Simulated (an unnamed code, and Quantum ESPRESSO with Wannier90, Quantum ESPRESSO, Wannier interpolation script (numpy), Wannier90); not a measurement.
**HRh: Hall conductivities by two programs**

The same cell of HRh goes through two programs. Which numbers are robust?

Program: unnamed code, and Quantum ESPRESSO with Wannier90. Level of theory: PBE, plane waves, spinors with spin–orbit coupling; Wannier interpolation. Results are calculated unless marked as measured.

## 1. The starting structure

It takes space group Fm-3m (No. 225, cubic). The conventional cell has a = 4.025 Å, b = 4.025 Å, c = 4.025 Å, α = 90.00°, β = 90.00°, γ = 90.00°. H has 6 Rh at 2.01 Å nearest. Nearest to Rh lie 6 H at 2.01 Å. Farther neighbours are not listed.

The cell is taken from the Materials Project. The cell comes from a database of computed structures and need not be a phase that has been made.

## 2. The state with spin–orbit coupling, the unnamed code

Without spin–orbit coupling the anomalous Hall conductivity of a collinear magnet vanishes, so the run uses two-component states. It also sets the energy scale for the windows of the Wannier step. With the coupling on, the direction of the moments lowers the symmetry and decides which components may be finite. A path through the zone is solved too, as a test for the model.

Starting order: parallel moments, majority spin along (0.00, 0.00, 1.00).

The input, input.yaml:

```yaml
crystal:
  lattice:
    - [0.0, 2.0124788818, 2.0124788818]
    - [2.0124788818, 0.0, 2.0124788818]
    - [2.0124788818, 2.0124788818, 0.0]
  atoms:
    - { symbol: H, position: [0.5, 0.5, 0.5] }
    - { symbol: Rh, position: [0.0, 0.0, 0.0], spin: 1.0, spin_axis: [0.0, 0.0, 1.0] }
kpoints:
  mp_grid: { grid: [9, 9, 9] }
  band_path:
    path:
      - [0.0, 0.0, 0.0]
      - [0.5, 0.0, 0.5]
      - [0.625, 0.25, 0.625]
      - [0.375, 0.375, 0.75]
      - [0.0, 0.0, 0.0]
      - [0.5, 0.5, 0.5]
    npoints: 15
scf:
  occupations: { method: fermi_dirac, width: 0.05 }
  n_extra_bands: 12
  max_iter: 120
hamiltonian:
  xc: pbe
  pseudopotentials: { kind: nc_fr }
magnetization:
  noncollinear: true
  spin_orbit: true
basis:
  ecutwfc: 960.0
output:
  write_bands: true
  eigenvalues: true
checkpoint:
  write: ck
```

Run with:

```
$ dft run input.yaml --threads 2 --pin off --max-ram 6144MiB --backend cpu --events-out ev --progress --plain --runs-dir out
```

Numbers of over 12 decimals in the logs are rounded to 6 here.

Log:

```text
Warning: basis.ecutwfc = 960 eV is below the records' recommended 1197.300995 eV, and the density's cutoff is lower with it unless basis.ecutrho_ratio is high enough to keep the records' density cutoff: compare with a run at a higher cutoff
scf.n_extra_bands = 12 over 18 filled bands (N_el = 18.0): the run solves 30 bands
Engine: dft, aarch64-unknown-linux-gnu
Pseudopotentials: kind: nc_fr
[...]
k-point 0: bands = [... 14 lower, 17.2781, 17.2781, 18.6774, 18.6774, 18.6774, 18.6774, 31.3701, 31.3701, ... 8 higher]
  k-point 1: bands = [... 14 lower, 17.3804, 17.3804, 18.5553, 18.5553, 18.6166, 18.6166, 29.8793, 29.8793, ... 8 higher]
  k-point 2: bands = [... 14 lower, 17.4964, 17.4964, 18.6041, 18.6041, 18.7789, 18.7789, 27.7308, 27.7308, ... 8 higher]
  k-point 74: bands = [... 14 lower, 19.5871, 19.5871, 20.3308, 20.3308, 22.9041, 22.9041, 25.4015, 25.4015, ... 8 higher]
[key lines of the parts left out:]
SCF converged after 21 iterations
Magnetization: |M| = 0.0000 μB,  M = (+0.0000, -0.0000, +0.0000) μB
Free energy (F): -3207.131053 eV
Fermi energy:    19.978075 eV
```

Elapsed: 39 s, on 2 threads of Arm Neoverse V2, shared host; peak memory 0.41 GiB; 78 s of CPU time.

This step gave:

```
Fermi energy  : 19.98 eV
magnetization : 0 μB
```

The moments are lost.

The cutoff lies under the one recommended for these potentials, to save time; total energies need not be converged at it.

## 3. Overlaps and projections

The dense sums are done on a tight-binding model made from this coarse mesh. The frozen window covers the Fermi energy, where the model has to be best; the outer window reaches high to give the trial orbitals states to project on.

Trial orbitals: H 1s, Rh 5s, Rh 5p and Rh 4d (20 spinor functions). The windows are counted from the Fermi energy of the run before: outer to 48.0 eV above it, frozen to 3.0 eV.

input.yaml, the sections that differ from step 2:

```yaml
kpoints:
  mp_grid: { grid: [9, 9, 9] }
checkpoint:
  read: ck
  post_process_only: true
output:
  wannier:
    kmesh: [6, 6, 6]
    projections:
      - { species: H, l: s, shell: 1 }
      - { species: Rh, l: s, shell: 5 }
      - { species: Rh, l: p, shell: 5 }
      - { species: Rh, l: d, shell: 4 }
    seedname: w
    disentanglement: { window: [9.01, 67.98], frozen_window: [9.01, 22.98] }
# crystal, scf, hamiltonian, magnetization, basis: as in step 2
```

Log:

```text
[...]
Rh: the file doesn't list 5p, so it is added from the neutral free atom
[...]
Crystal: 2 atoms, lattice volume = 16.301 Å³
Basis set: ecut = 960 eV, 1067 PW (Γ)
Bands: 30, of which v1, the nominal top of the filled ones, is band 18 counted from 1 (17 counted from 0)
Symmetry: 8 space group operations + 8 with time reversal
[...]
k-points: 75 of 729 (time reversal used)
[...]
--- Band table (eV; the first three rows and the last of 75) ---
  k-point 0: bands = [... 14 lower, 17.2781, 17.2781, 18.6774, 18.6774, 18.6774, 18.6774, 31.3701, 31.3701, ... 8 higher]
  k-point 1: bands = [... 14 lower, 17.3804, 17.3804, 18.5553, 18.5553, 18.6166, 18.6166, 29.8793, 29.8793, ... 8 higher]
  k-point 2: bands = [... 14 lower, 17.4964, 17.4964, 18.6041, 18.6041, 18.7789, 18.7789, 27.7308, 27.7308, ... 8 higher]
  k-point 74: bands = [... 14 lower, 19.5871, 19.5871, 20.3308, 20.3308, 22.9041, 22.9041, 25.4015, 25.4015, ... 8 higher]
[key lines of the parts left out:]
Magnetization: |M| = 0.0000 μB,  M = (+0.0000, +0.0000, +0.0000) μB
Free energy (F): -3207.131053 eV
Fermi energy:    19.978075 eV
```

Elapsed: 49 s, on 2 threads; peak memory 0.92 GiB; 95 s of CPU time.

The run warns that some states missed the solver's threshold; the test on the path below shows whether that reached the model.

The run wrote the overlaps, projections and energies for the next step.

## 4. Sums over the zone

Now the model is summed over the zone. Several meshes show the convergence; the finer ones use the symmetry of the state to skip equivalent points.

A script picks the subspace from the projections, lowers the spread by a short descent, and takes spin and orbital operators from the orthonormalised projections. Pairs of states closer than 0.02 eV are damped in the spin and orbital sums (the key broadening serves the optics alone). Meshes are rounded to multiples of the Wannier mesh, and the results are averaged over the point group, which imposes its zeros and equalities. The tops of the windows are set anew from the energies on the Wannier mesh. Vectors are given as (σ_yz, σ_zx, σ_xy). The axis is that of the majority spin, which the programs print as a positive magnetization (up less down electrons); the magnetic moment of electrons points against their spin, so papers that count along it give the other sign.

The input, berry.in:

```
seed = w
model = projections
fermi_energy = 19.97808
temperature = 300
threads = 2
electrons = 10
meshes = 42 42 42  90 90 90  138 138 138
reduce_mesh = true
outer_window = 9.01 67.36
frozen_window = 9.01 22.98
subspace_iterations = 15
spread_steps = 150
start = atomic
broadening = 0.05
bands_file = bands.tsv
path = 0 0 0  0.5 0 0.5  0.625 0.25 0.625  0.375 0.375 0.75  0 0 0  0.5 0.5 0.5
check_window = 1.5
```

Run with:

```
$ python berry.py berry.in
```

Log:

```text
Wannier interpolation of Berry-phase quantities

 bands 54, functions 20, k-points 216 (6 6 6), neighbours 8
 states in the outer window: 38 to 44; frozen: 10 to 12
 subspace: Omega_I = 13.3449 A^2 after 15 iterations; least singular value of the projections 5.67e-02; spread descent 17 steps; share on the trial orbitals 0.9879
 total spread 21.4958 A^2
   n      centre (A)                     spread (A^2)
   1    2.0125    2.0125    2.0125     0.4350
   2    2.0125    2.0125    2.0125     0.4350
   3    0.0000    0.0000    0.0000     1.5127
   4    0.0000    0.0000    0.0000     1.5127
   5    0.0000    0.0000    0.0000     1.6874
   6    0.0000    0.0000    0.0000     1.6874
[...]
sums are averaged over 96 operations of the point group (48 with time reversal)
 Fermi level of the model for 10 electrons at 300 K: 19.9676 eV (-11 meV from the typed one)

 bands on the path within 1.5 eV of the Fermi level: miss against the run's own, r.m.s. 6.9 meV, largest 23 meV (608 levels)
 model ready after 11 s

 anomalous Hall conductivity at the Fermi level (S/cm)
   mesh            T = 0: yz          zx          xy    |  T: yz          zx          xy       seconds   points summed
   42   42   42          0.0         0.0         0.0  |         0.0         0.0         0.0      27.9     74088
   90   90   90          0.0         0.0         0.0  |         0.0         0.0         0.0       9.8     25920
  138  138  138          0.0         0.0         0.0  |         0.0         0.0         0.0      29.4     78624
 mesh 42 42 42: spin Hall z:xy x:yz y:zx    1660.9    1660.9    1660.9; orbital    2470.2    2470.2    2470.2; Nernst   0.000   0.000   0.000
 mesh 90 90 90: spin Hall z:xy x:yz y:zx    1658.3    1658.3    1658.3; orbital    2467.1    2467.1    2467.1; Nernst   0.000   0.000   0.000
 mesh 138 138 138: spin Hall z:xy x:yz y:zx    1659.1    1659.1    1659.1; orbital    2468.2    2468.2    2468.2; Nernst   0.000   0.000   0.000
 largest part removed by the averaging on the shifted mesh 42 42 42 (noise of model and mesh): ahc 0, shc 8, ohc 20

 at the Fermi level, T = 300 K: states below 10.000, density of states 2.519 /eV a cell
[...]
plasma energies xx yy zz (eV):    7.004    7.004    7.004
[...]
spin Hall conductivity ((hbar/e) S/cm); rows current, columns field
   x         0.0        0.0        0.0
             0.0        0.0     1659.1
             0.0    -1659.1        0.0
   y         0.0        0.0    -1659.1
             0.0        0.0        0.0
          1659.1        0.0        0.0
   z         0.0     1659.1        0.0
         -1659.1        0.0        0.0
             0.0        0.0        0.0
 orbital (atom-centred) Hall conductivity ((hbar/e) S/cm); rows current, columns field
   x         0.0        0.0        0.0
             0.0        0.0     2468.2
             0.0    -2468.2        0.0
   y         0.0        0.0    -2468.2
             0.0        0.0        0.0
          2468.2        0.0        0.0
   z         0.0     2468.2        0.0
         -2468.2        0.0        0.0
             0.0        0.0        0.0
[...]
done after 79 s
```

Run time: 79 s. Hardware: 2 threads; peak memory 0.43 GiB; 2.5 min of CPU time.

The model follows the run's bands within 1.5 eV of the Fermi energy to 6.9 meV r.m.s. and 23 meV at worst, inside the 50 and 400 meV that were set as limits.

On the meshes from coarse to fine the spin Hall component z:xy at 300 K reads 1661, 1658 and 1659 (hbar/e) S/cm. The last step changes it by under 1 %, so at the Fermi energy the sum has settled for this model.

T = 300 K, mesh [138, 138, 138]. Spin Hall conductivity, z:xy = x:yz = y:zx against shift of the Fermi energy, zero at the neutral filling:

```csv
shift of the Fermi energy (eV),"spin Hall conductivity, z:xy = x:yz = y:zx ((hbar/e) S/cm)"
-1.50,-334
-1.35,-461
-1.20,-265
-1.05,-179
-0.95,-132
-0.80,-55.6
-0.65,40.9
-0.50,188
-0.35,454
-0.20,809
-0.05,1453
0.00,1659
0.05,1741
0.20,1374
0.35,921
0.50,577
0.65,413
0.80,330
0.95,273
1.05,243
1.20,208
1.35,180
1.50,158
```

## 5. SCF on spinors, Quantum ESPRESSO

The second program starts from the same cell and the same pattern of moments (typed as fractions of the valence charge, somewhat larger).

Starting order: parallel moments, majority spin along (0.00, 0.00, 1.00).

The input, scf.in:

```
&control
  calculation = 'scf', prefix = 'w', outdir = './tmp', pseudo_dir = './pseudo'
/
&system
  ibrav = 0, nat = 2, ntyp = 2
  ecutwfc = 90
  occupations = 'smearing', smearing = 'fd', degauss = 0.003675
  nbnd = 31
  noncolin = .true., lspinorb = .true.
  starting_magnetization(2) = 0.088, angle1(2) = 0.0000, angle2(2) = 0.0000
/
&electrons
  conv_thr = 1e-09, mixing_beta = 0.4, mixing_mode = 'plain', electron_maxstep = 100
/
CELL_PARAMETERS angstrom
 0.00000000 2.01247888 2.01247888
 2.01247888 0.00000000 2.01247888
 2.01247888 2.01247888 0.00000000
ATOMIC_SPECIES
 H 1.0 H.upf
 Rh 1.0 Rh.upf
ATOMIC_POSITIONS crystal
 H 0.50000000 0.50000000 0.50000000
 Rh 0.00000000 0.00000000 0.00000000
K_POINTS automatic
 12 12 12 0 0 0
```

Run with:

```
$ OMP_NUM_THREADS=1 mpirun -n 2 pw.x -nk 2 -in scf.in > scf.out
```

Log:

```text
[excerpt: banner, timings and solver notes left out]
Program PWSCF v.7.5 starts
     bravais-lattice index     =            0
     lattice parameter (alat)  =       5.3783  a.u.
     unit-cell volume          =     110.0071 (a.u.)^3
     number of atoms/cell      =            2
     number of atomic types    =            2
     number of electrons       =        18.00
     number of Kohn-Sham states=           31
[...]
Called by *egterg:
     Called by h_psi:
     General routines
     Parallel routines
=------------------------------------------------------------------------------=
   JOB DONE.
=------------------------------------------------------------------------------=
=------------------------------------------------------------------------------=
   JOB DONE.
=------------------------------------------------------------------------------=
[key lines of the parts left out:]
total magnetization       =     0.00    -0.00    -0.01 Bohr mag/cell
!    total energy              =    -235.72294769 Ry
the Fermi energy is    19.9800 ev
convergence has been achieved in  15 iterations
```

Numbers from this step:

```yaml
fermi_energy: 19.98 eV
magnetization: 0, 0, -0.01 μB
absolute_magnetization: 0.01 μB
```

The moments are lost.

## 6. States on the Wannier mesh

This interface needs every point of a uniform mesh, without symmetry, and many empty states for the outer window.

The input, nscf.in:

```
&control
  calculation = 'nscf', prefix = 'w', outdir = './tmp', pseudo_dir = './pseudo', verbosity = 'low'
/
&system
  ibrav = 0, nat = 2, ntyp = 2
  ecutwfc = 90
  occupations = 'smearing', smearing = 'fd', degauss = 0.003675
  nbnd = 50
  noncolin = .true., lspinorb = .true.
  starting_magnetization(2) = 0.088, angle1(2) = 0.0000, angle2(2) = 0.0000
  nosym = .true., noinv = .true.
/
&electrons
  conv_thr = 1e-09, mixing_beta = 0.4, mixing_mode = 'plain', electron_maxstep = 100, diago_full_acc = .true.
/
CELL_PARAMETERS angstrom
 0.00000000 2.01247888 2.01247888
 2.01247888 0.00000000 2.01247888
 2.01247888 2.01247888 0.00000000
ATOMIC_SPECIES
 H 1.0 H.upf
 Rh 1.0 Rh.upf
ATOMIC_POSITIONS crystal
 H 0.50000000 0.50000000 0.50000000
 Rh 0.00000000 0.00000000 0.00000000
K_POINTS crystal
216
 0.0000000000 0.0000000000 0.0000000000 0.00462963
 0.0000000000 0.0000000000 0.1666666667 0.00462963
 0.0000000000 0.0000000000 0.3333333333 0.00462963
 ... (the rest of the uniform mesh)
```

Run with:

```
$ OMP_NUM_THREADS=1 mpirun -n 2 pw.x -nk 2 -in nscf.in > nscf.out
```

Log:

```text
[excerpt: banner, timings and solver notes left out]
[banner, memory and clock lines left out]
     bravais-lattice index     =            0
     lattice parameter (alat)  =       5.3783  a.u.
     unit-cell volume          =     110.0071 (a.u.)^3
     number of atoms/cell      =            2
     number of atomic types    =            2
     number of electrons       =        18.00
     number of Kohn-Sham states=           50
     kinetic-energy cutoff     =      90.0000  Ry
     charge density cutoff     =     360.0000  Ry
[...]
new r_m :   0.2917 (alat units)  1.5688 (a.u.) for type    2
     The potential is recalculated from file :
     ./tmp/w.save/charge-density
     Starting wfcs are   22 randomized atomic wfcs +   28 random wfcs
     Band Structure Calculation
     End of band structure calculation
     Number of k-points >= 100: set verbosity='high' to print the bands.
     the Fermi energy is    19.9910 ev
     (compare with:    19.9800 eV, computed in scf)
     XML data file, pseudopotentials, collected wavefunctions
```

## 7. Overlaps, projections and spin matrices

Overlaps between neighbouring points give spreads and the position operator; the spin matrices serve the spin current.

The input, pw2wan.in:

```
&inputpp
  outdir = './tmp', prefix = 'w', seedname = 'w'
  write_mmn = .true., write_amn = .true., write_spn = .true., spn_formatted = .true.
/
```

Run with:

```
$ OMP_NUM_THREADS=1 mpirun -n 2 pw2wannier90.x -in pw2wan.in > pw2wannier90.out
```

Log:

```text
[excerpt: banner, timings and solver notes left out]
[banner, memory and clock lines left out]
     Reading nscf_save data
     ./tmp/w.save/
     IMPORTANT: XC functional enforced from input :
     Exchange-correlation= PBE
                           (   1   4   3   4   0   0   0)
     Any further DFT definition will be discarded
     Please, verify this is what you really want
     Reading collected, re-writing distributed wavefunctions
      Spin CASE ( non-collinear )
  Wannier mode is: standalone
  -----------------
  *** Reading nnkp
  -----------------
[...]
0.000000    0.000000    0.000000  0  1  1    1.000000
[... cut ...]
  *** Compute  A projections
  Number of local k points =      216
  AMN calculated
  ---------------
  *** Compute  M
  ---------------
  Number of local k points =      216
  MMN calculated
  ------------------
  *** Compute  Spin
  ------------------
  Number of local k points =      216
  SPIN calculated
  *** Orbital terms are not computed
  *** SHC terms are not computed
  ----------------
  *** Write bands
  ----------------
  *** Plot info is not printed
  *** Parity info is not printed
  ------------
  *** Stop pp
  ------------
     Internal routines:
     Internal routines:
```

## 8. Wannier90

The subspace is chosen for smoothness across the zone with the frozen states kept; with no localisation steps the functions are the projections of the trial orbitals on that subspace.

The input, w.win:

```
num_wann = 20
num_bands = 42
exclude_bands = 1-8
dis_win_max = 62.85
dis_froz_max = 22.98
dis_num_iter = 100
dis_conv_tol = 1e-7
dis_mix_ratio = 0.8
num_iter = 0
conv_tol = 1e-6
conv_window = 4
num_print_cycles = 50
guiding_centres = true
spinors = true
spn_formatted = true
write_u_matrices = true
begin projections
f=0.500000,0.500000,0.500000:s
f=0.000000,0.000000,0.000000:s;p;d
end projections
begin unit_cell_cart
ang
 0.00000000 2.01247888 2.01247888
 2.01247888 0.00000000 2.01247888
 2.01247888 2.01247888 0.00000000
end unit_cell_cart
begin atoms_frac
H 0.50000000 0.50000000 0.50000000
Rh 0.00000000 0.00000000 0.00000000
end atoms_frac
mp_grid = 6 6 6
begin kpoints
 0.0000000000 0.0000000000 0.0000000000
 0.0000000000 0.0000000000 0.1666666667
 0.0000000000 0.0000000000 0.3333333333
 ... (the rest of the uniform mesh)
end kpoints
```

Run with:

```
$ OMP_NUM_THREADS=1 mpirun -n 2 wannier90.x w > wannier90.out
```

Log:

```text
[excerpt: banners, tables of k-points and intermediate centres left out]
                                    SYSTEM
                                    ------
                              Lattice Vectors (Ang)
                    a_1     0.000000   2.012479   2.012479
                    a_2     2.012479   0.000000   2.012479
                    a_3     2.012479   2.012479   0.000000
                   Unit Cell Volume:      16.30137  (Ang^3)
                        Reciprocal-Space Vectors (Ang^-1)
                    b_1    -1.561056   1.561056   1.561056
[...]
 All done: wannier90 exiting
```

Read from the output:

```yaml
gauge_invariant_spread: 14.01 Å²
diagonal_spread: 3.81e-5 Å²
off_diagonal_spread: 10.02 Å²
total_spread: 24.03 Å²
```

Interpolated by postw90 (geninterp) along a path through the zone, the model misses the run's bands near the Fermi energy by 5.2 meV r.m.s. (30 meV at most).

[end of part 1 of 2]

[Logs and program files are shortened in this print: banners, set-up blocks, solver, clock and traceback lines can be left out without a mark of their own.]

[Logs are printed without paths, hosts, clocks, repeated set-up lines and the standing remarks that a program may print on its own settings, such as how far it seeks lower states.]

[Hosts, paths, dates, database ids (printed as entryN), source tags and the programs' standing remarks are cut or masked in the printed files.]

[Where a cell is said to come from a database of computed structures, the database is the Materials Project.]

[Lattice constants of own cells that a recipe calls measured were typed without a cited source.]
